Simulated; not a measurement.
# An extra electron or hole in a frame of Li+ TFSI- in sulfolane and ethyl methyl carbonate and propylene carbonate from 330 K (89 atoms)

Does an extra electron or hole in a frame of Li+ TFSI- in sulfolane and ethyl methyl carbonate and propylene carbonate from 330 K (89 atoms) stay spread out, or do the atoms trap it?

Program: an electronic-structure code. Level of theory: Kohn-Sham DFT, r2SCAN+D4, PAW (set soft_2), plane waves. Results are calculated unless marked as measured.

## (1) The starting structure

The cell holds 89 atoms: 17 O, 4 S, 22 C, 38 H, 1 N, 6 F and 1 Li. Its edges and angles: a = 10.118 Å, b = 10.118 Å, c = 10.118 Å, α = 90.0°, β = 90.0°, γ = 90.0°. 2 sulfolane, 2 ethyl methyl carbonate, 1 propylene carbonate, 1 Li+, 1 TFSI- placed at random, at 1.34 g/cm³; overlaps pushed apart, then 10 ps at 550 K with Joung-Cheatham ions (J. Phys. Chem. B 112, 9020 (2008)); MMFF94 bonds, angles, torsions, charges and radii (Halgren, J. Comput. Chem. 17, 490 (1996)) in harmonic and 12-6 forms; charges of ions scaled by 0.8. Snapshot after 30 ps at 330 K and fixed volume.

What the set-up can't give: The network of contacts between molecules at the start is that of the classical potential that made the cell, and needn't be the one that DFT or experiment would give. Sampling is at Γ alone, for a cell whose shortest periodic width is 10 Å. The liquid is relaxed first, so the results are those of a frozen frame at zero temperature.

## (2) Single point at the start

The forces at the start show how far the geometry lies from a minimum of this functional.

input.yaml

```yaml
crystal:
  lattice:
    - [10.11785, 0.0, 0.0]
    - [0.0, 10.11785, 0.0]
    - [0.0, 0.0, 10.11785]
  atoms:
    - { symbol: O, position: [0.31866, 0.06368, 0.93244] }
    - { symbol: S, position: [0.41427, 0.01741, 0.83322] }
    - { symbol: O, position: [0.53415, 0.95385, 0.88357] }
    - { symbol: C, position: [0.34506, 0.91596, 0.70423] }
    - { symbol: C, position: [0.38135, 0.9867, 0.5752] }
    - { symbol: C, position: [0.37798, 0.13007, 0.61642] }
    - { symbol: C, position: [0.46114, 0.15049, 0.73463] }
    - { symbol: H, position: [0.24021, 0.91059, 0.72684] }
    - { symbol: H, position: [0.39363, 0.82026, 0.69982] }
    - { symbol: H, position: [0.29525, 0.96265, 0.50687] }
    - { symbol: H, position: [0.47663, 0.95392, 0.54025] }
    - { symbol: H, position: [0.42343, 0.19284, 0.54228] }
    - { symbol: H, position: [0.27803, 0.16748, 0.62224] }
    - { symbol: H, position: [0.56637, 0.1555, 0.71452] }
    - { symbol: H, position: [0.43653, 0.24387, 0.78484] }
    - { symbol: O, position: [0.91895, 0.72245, 0.58434] }
    - { symbol: S, position: [0.83532, 0.8018, 0.66416] }
    - { symbol: O, position: [0.70993, 0.85216, 0.61864] }
    - { symbol: C, position: [0.81154, 0.71788, 0.81374] }
    - { symbol: C, position: [0.88192, 0.79951, 0.92467] }
    - { symbol: C, position: [0.98884, 0.87606, 0.85869] }
    - { symbol: C, position: [0.92737, 0.93262, 0.7343] }
    - { symbol: H, position: [0.84585, 0.61503, 0.81187] }
    - { symbol: H, position: [0.69594, 0.72012, 0.82125] }
    - { symbol: H, position: [0.92239, 0.72747, 0.00511] }
    - { symbol: H, position: [0.81832, 0.87625, 0.96502] }
    - { symbol: H, position: [0.039, 0.94227, 0.91975] }
    - { symbol: H, position: [0.06966, 0.80726, 0.83991] }
    - { symbol: H, position: [0.85651, 0.00842, 0.76705] }
    - { symbol: H, position: [0.00054, 0.97176, 0.66935] }
    - { symbol: C, position: [0.72968, 0.05053, 0.33438] }
    - { symbol: C, position: [0.84746, 0.96294, 0.34956] }
    - { symbol: O, position: [0.93385, 0.97666, 0.24222] }
    - { symbol: C, position: [0.05235, 0.91951, 0.26319] }
    - { symbol: O, position: [0.07912, 0.85661, 0.36131] }
    - { symbol: O, position: [0.11737, 0.91421, 0.14726] }
    - { symbol: C, position: [0.23686, 0.84018, 0.15671] }
    - { symbol: H, position: [0.77014, 0.1509, 0.32849] }
    - { symbol: H, position: [0.65538, 0.0361, 0.41473] }
    - { symbol: H, position: [0.68389, 0.03341, 0.24183] }
    - { symbol: H, position: [0.80836, 0.85853, 0.35083] }
    - { symbol: H, position: [0.90144, 0.98214, 0.44454] }
    - { symbol: H, position: [0.20865, 0.74112, 0.18789] }
    - { symbol: H, position: [0.30915, 0.87042, 0.23606] }
    - { symbol: H, position: [0.28827, 0.83011, 0.06085] }
    - { symbol: C, position: [0.04014, 0.41276, 0.01897] }
    - { symbol: C, position: [0.04169, 0.28638, 0.93917] }
    - { symbol: O, position: [0.91552, 0.27849, 0.88723] }
    - { symbol: C, position: [0.90227, 0.2733, 0.7542] }
    - { symbol: O, position: [0.98559, 0.22836, 0.68311] }
    - { symbol: O, position: [0.8053, 0.34696, 0.71093] }
    - { symbol: C, position: [0.7789, 0.349, 0.56908] }
    - { symbol: H, position: [0.12893, 0.40609, 0.07987] }
    - { symbol: H, position: [0.95275, 0.40362, 0.08532] }
    - { symbol: H, position: [0.04275, 0.50277, 0.9618] }
    - { symbol: H, position: [0.05573, 0.2008, 0.00209] }
    - { symbol: H, position: [0.11098, 0.26734, 0.86438] }
    - { symbol: H, position: [0.77572, 0.24681, 0.53118] }
    - { symbol: H, position: [0.83548, 0.41055, 0.50541] }
    - { symbol: H, position: [0.66469, 0.3795, 0.56197] }
    - { symbol: "N", position: [0.20245, 0.4346, 0.53953] }
    - { symbol: S, position: [0.23586, 0.57492, 0.5959] }
    - { symbol: O, position: [0.21597, 0.5781, 0.73614] }
    - { symbol: O, position: [0.17445, 0.67995, 0.52108] }
    - { symbol: C, position: [0.41199, 0.58539, 0.56275] }
    - { symbol: F, position: [0.44448, 0.68267, 0.47501] }
    - { symbol: F, position: [0.47779, 0.6271, 0.67038] }
    - { symbol: F, position: [0.47002, 0.47414, 0.52276] }
    - { symbol: S, position: [0.17862, 0.44613, 0.38238] }
    - { symbol: O, position: [0.03955, 0.4813, 0.35924] }
    - { symbol: O, position: [0.28827, 0.5121, 0.31157] }
    - { symbol: C, position: [0.18752, 0.27378, 0.33114] }
    - { symbol: F, position: [0.11404, 0.24684, 0.22329] }
    - { symbol: F, position: [0.15803, 0.18393, 0.42669] }
    - { symbol: F, position: [0.31594, 0.23235, 0.30268] }
    - { symbol: C, position: [0.47851, 0.57538, 0.0724] }
    - { symbol: C, position: [0.6058, 0.49109, 0.09627] }
    - { symbol: C, position: [0.60486, 0.42062, 0.22694] }
    - { symbol: O, position: [0.71446, 0.46327, 0.30458] }
    - { symbol: C, position: [0.75934, 0.57347, 0.2419] }
    - { symbol: O, position: [0.85008, 0.64352, 0.28777] }
    - { symbol: O, position: [0.70692, 0.58533, 0.11795] }
    - { symbol: H, position: [0.3843, 0.52038, 0.07936] }
    - { symbol: H, position: [0.47938, 0.6139, 0.97022] }
    - { symbol: H, position: [0.46184, 0.6623, 0.13596] }
    - { symbol: H, position: [0.62857, 0.43373, 0.00357] }
    - { symbol: H, position: [0.5142, 0.42343, 0.28175] }
    - { symbol: H, position: [0.6232, 0.31701, 0.20138] }
    - { symbol: Li, position: [0.00481, 0.68272, 0.39757] }
kpoints:
  mp_grid: { grid: [1, 1, 1] }
hamiltonian:
  xc: r2scan
  dispersion: d4
scf:
  occupations: { method: fermi_dirac, width: 0.05 }
output:
  forces: true
```

Started as:

```bash
$ dft run input.yaml --threads 4 --pin off --max-ram 8192MiB --backend cpu --events-out ev --progress --plain --runs-dir out
```

Output:

```text
Engine: dft, aarch64-unknown-linux-gnu
Pseudopotentials: kind: paw
Pseudopotential: O, paw, valence charge 6, recommended cutoff 500 eV (meta_gga), O.paw
Pseudopotential: S, paw, valence charge 6, recommended cutoff 500 eV (meta_gga), S.paw
Pseudopotential: C, paw, valence charge 4, recommended cutoff 500 eV (meta_gga), C.paw
Pseudopotential: H, paw, valence charge 1, recommended cutoff 500 eV (meta_gga), H.paw
Pseudopotential: N, paw, valence charge 5, recommended cutoff 500 eV (meta_gga), N.paw
Pseudopotential: F, paw, valence charge 7, recommended cutoff 500 eV (meta_gga), F.paw
Pseudopotential: Li, paw, valence charge 3, recommended cutoff 500 eV (meta_gga), Li.paw
[... 6 lines on functional and potentials left out ...]
Crystal: 89 atoms, lattice volume = 1035.773 Å³
Basis set: ecut = 500 eV, 26193 PW (Γ), exchange–correlation on 300×300×300 points (64 copies of the dense FFT grid, shifted against one another)
Bands: 240, of which v1, the nominal top of the filled ones, is band 151 counted from 1 (150 counted from 0)
Symmetry: 1 space group operations
Space group: P1 (ITA 1), of the structure as read, at distance tolerance 1.0e-4 Å
k-points: 1
[... 20 lines on functional and potentials left out ...]
Initial density: superposition of atomic densities (neutral atoms: chi_scale 0, normalization atom), corrected by the library's trained network
Initial wavefunctions: pseudopotential atomic-orbital guess
Functional: x = r2scan, c = r2scan; τ floored in thin density (d = 2e-4 eV/Å³)
SCF iter   1: F=—  HF=-24871.198547 eV  |F-HF|=—  |Δ(HF+E_count)|=         —  Δρ=1.03e-2  dr2=1.38e0  dr2_τ=7.48e0  ethr=1.77e-3  ⟨swp⟩=7.0  Hψ=1150  notcnv=0  defer=32
preconditioner: auto → Resta (q_TF=auto, 2.222 Å⁻¹)  ε∞=2.4  [insulator: Δε(μ)=5.667 eV  Ē_g=16.524 eV  σ=0.050 eV  W_gap=1.00  n_scr=178 (ndim 8)  ℏωp=19.2 eV  f_vac=0.285  D(μ)=0.00/eV (n_scr^D=0)  ε∞_Penn≈2.4]
SCF iter   2: F=—  HF=-24870.546137 eV  |F-HF|=—  |Δ(HF+E_count)|=   6.52e-1  Δρ=5.13e-3  dr2=1.79e-1  dr2_τ=4.08e-2  ethr=4.57e-4  ⟨swp⟩=3.0  Hψ=423  notcnv=0  defer=84
SCF iter   3: F=—  HF=-24870.520283 eV  |F-HF|=—  |Δ(HF+E_count)|=   2.59e-2  Δρ=2.14e-3  dr2=5.26e-2  dr2_τ=2.55e-3  ethr=5.93e-5  ⟨swp⟩=4.0  Hψ=301  notcnv=0  defer=19
automatic band count: iteration 3 solves 175 bands in place of 240: the levels show a gap, and the empty bands left out lie too high to hold charge; the band table lists the bands solved (type scf.n_extra_bands for more)
SCF iter   4: F=—  HF=-24870.508944 eV  |F-HF|=—  |Δ(HF+E_count)|=   1.13e-2  Δρ=7.35e-4  dr2=6.77e-3  dr2_τ=7.93e-4  ethr=1.74e-5  ⟨swp⟩=6.0  Hψ=303  notcnv=0  defer=19
SCF iter   5: F=—  HF=-24870.509325 eV  |F-HF|=—  |Δ(HF+E_count)|=   3.81e-4  Δρ=3.50e-4  dr2=1.33e-3  dr2_τ=1.35e-4  ethr=2.24e-6  ⟨swp⟩=3.0  Hψ=347  notcnv=0  defer=18
SCF iter   6: F=—  HF=-24870.509696 eV  |F-HF|=—  |Δ(HF+E_count)|=   3.71e-4  Δρ=1.49e-4  dr2=2.19e-4  dr2_τ=2.63e-5  ethr=4.41e-7  ⟨swp⟩=2.0  Hψ=307  notcnv=0  defer=18
SCF iter   7: F=—  HF=-24870.509837 eV  |F-HF|=—  |Δ(HF+E_count)|=   1.41e-4  Δρ=5.56e-5  dr2=2.97e-5  dr2_τ=3.57e-6  ethr=7.25e-8  ⟨swp⟩=2.0  Hψ=296  notcnv=0  defer=18
SCF iter   8: F=—  HF=-24870.508433 eV  |F-HF|=—  |Δ(HF+E_count)|=   1.40e-3  Δρ=2.35e-5  dr2=5.46e-6  dr2_τ=6.71e-7  ethr=9.83e-9  ⟨swp⟩=2.0  Hψ=307  notcnv=0  defer=18
SCF iter   9: F=—  HF=-24870.508440 eV  |F-HF|=—  |Δ(HF+E_count)|=   6.91e-6  Δρ=6.75e-6  dr2=6.23e-7  dr2_τ=5.44e-8  ethr=1.81e-9  ⟨swp⟩=2.0  Hψ=295  notcnv=0  defer=18
SCF iter  10: F=—  HF=-24870.508442 eV  |F-HF|=—  |Δ(HF+E_count)|=   1.54e-6  Δρ=4.16e-6  dr2=1.79e-7  dr2_τ=2.09e-8  ethr=2.06e-10  ⟨swp⟩=2.0  Hψ=298  notcnv=0  defer=18
SCF iter  11: F=-24870.508442 eV  HF=-24870.508442 eV  |F-HF|=3.23e-8  |Δ(HF+E_count)|=   1.62e-7  Δρ=1.27e-6  dr2=1.93e-8  dr2_τ=2.22e-9  ethr=3.31e-11  ⟨swp⟩=5.0  Hψ=609  notcnv=0
SCF 1 converged in 11 iterations: F = -24870.508442 eV  dr2 = 1.93e-8
  greatest PAW one-centre occupation: 0.999 electrons in one spin orbital (limit 2), on the Li atom at site 88 (counted from 0), in its partial waves of l = 0
SCF converged after 11 iterations
Free energy (F): -24870.508442 eV
Harris-Foulkes:  -24870.508442 eV  (|F-HF|=3.23e-8)
Internal energy: -24870.508442 eV  (E = F + TS)
E sigma→0 (E₀):  -24870.508442 eV
Fermi energy:    1.557329 eV
--- Per-component energies (eV) ---
  E_band       = -2900.341806
  E_kinetic    = 7392.530051
  E_local      = -28345.695862  (includes V_loc(G=0)·N_el)
  E_nonlocal   = 2011.444323
  E_hartree    = 10957.858703
  E_xc         = -3532.682119
  E_vxc        = -4903.486163  (∫ρ·V_xc dr)
  E_paw        = -8771.790266  (= ΣΔE_a)
  E_vpaw       = -1284.280745  (= ΣTr[D̂ρ^β])
  E_aug_tail   = 0.005230  (compensation charges beyond the density's cutoff)
  E_vtau       = 313.429587  (kinetic-family band-sum trace: ∫τ·v_τ [+ j·A + Jᵃ·Aᵃ] dr)
  E_ewald      = -4578.248377
  E_disp       = -2.185127  (pairwise vdW)
  E_core_change = -1.744999  (= ΣΔE_core)
  E_smearing   = -0.000000  (= −TS)
  E_closure    = 0.000000  (closes the sum)
  Σ components = -24870.508442   (vs F -24870.508442, Δ=0.00e0)
--- Forces (eV/Å), atoms counted from 1 ---
  atom   1  O      0.27792605    -0.67248392    -1.24472529
  atom   2  S      1.43204674    -0.70868670     2.72633319
  atom   3  O     -0.65953434     0.04901607    -0.11193006
  atom   4  C      0.38779418    -0.32340762    -0.14957056
  atom   5  C     -2.58702923    -0.17312175     0.24358113
  atom   6  C      0.52431874     1.36648485    -2.55538585
  atom   7  C     -0.30090365     1.52693745     0.66149319
  atom   8  H     -0.08741875    -0.13588549    -0.34050079
  atom   9  H     -0.27722733     0.01252197     0.87758937
  atom  10  H      1.50828250     0.31597546     0.29753161
  atom  11  H      0.14539233    -0.12705505    -0.21103759
  atom  12  H     -0.13825365     0.11682416    -0.59782794
  atom  13  H     -0.26219864    -0.08918977     0.58291768
  atom  14  H      0.15836972    -0.59503974    -0.03293995
[...]
atom  88  H     -0.06976134    -0.13750913     0.54956303
  atom  89  Li    -0.15153289    -0.10393362     0.61831519
  max |Σ_I F_I| component: 1.36e-4 eV/Å
```

Elapsed: 29 s, on 4 threads of Arm Neoverse V1, shared host; peak memory 2.6 GiB; 1.9 min of CPU time.

In the SCF lines HF is the Harris–Foulkes energy and dr2 the Hartree energy of the density residual, in eV; the loop may stop once dr2 is under the threshold and the program's other checks hold. Hψ counts applications of the Hamiltonian.

The r.m.s. force at the start is 1.1 eV/Å.

(Continued in part 2 of 5.)

[Logs are printed without paths, hosts, clocks, repeated set-up lines and the standing remarks that a program may print on its own settings, such as how far it seeks lower states.]

[Hosts, paths, dates, database ids (printed as entryN), source tags and the programs' standing remarks are cut or masked in the printed files.]

[The MMFF94 radii named for the starting cell were scaled by 0.96; in molecules described by MMFF94, hydrogen bound to N, O or S took a small fixed 12-6 site in their place.]
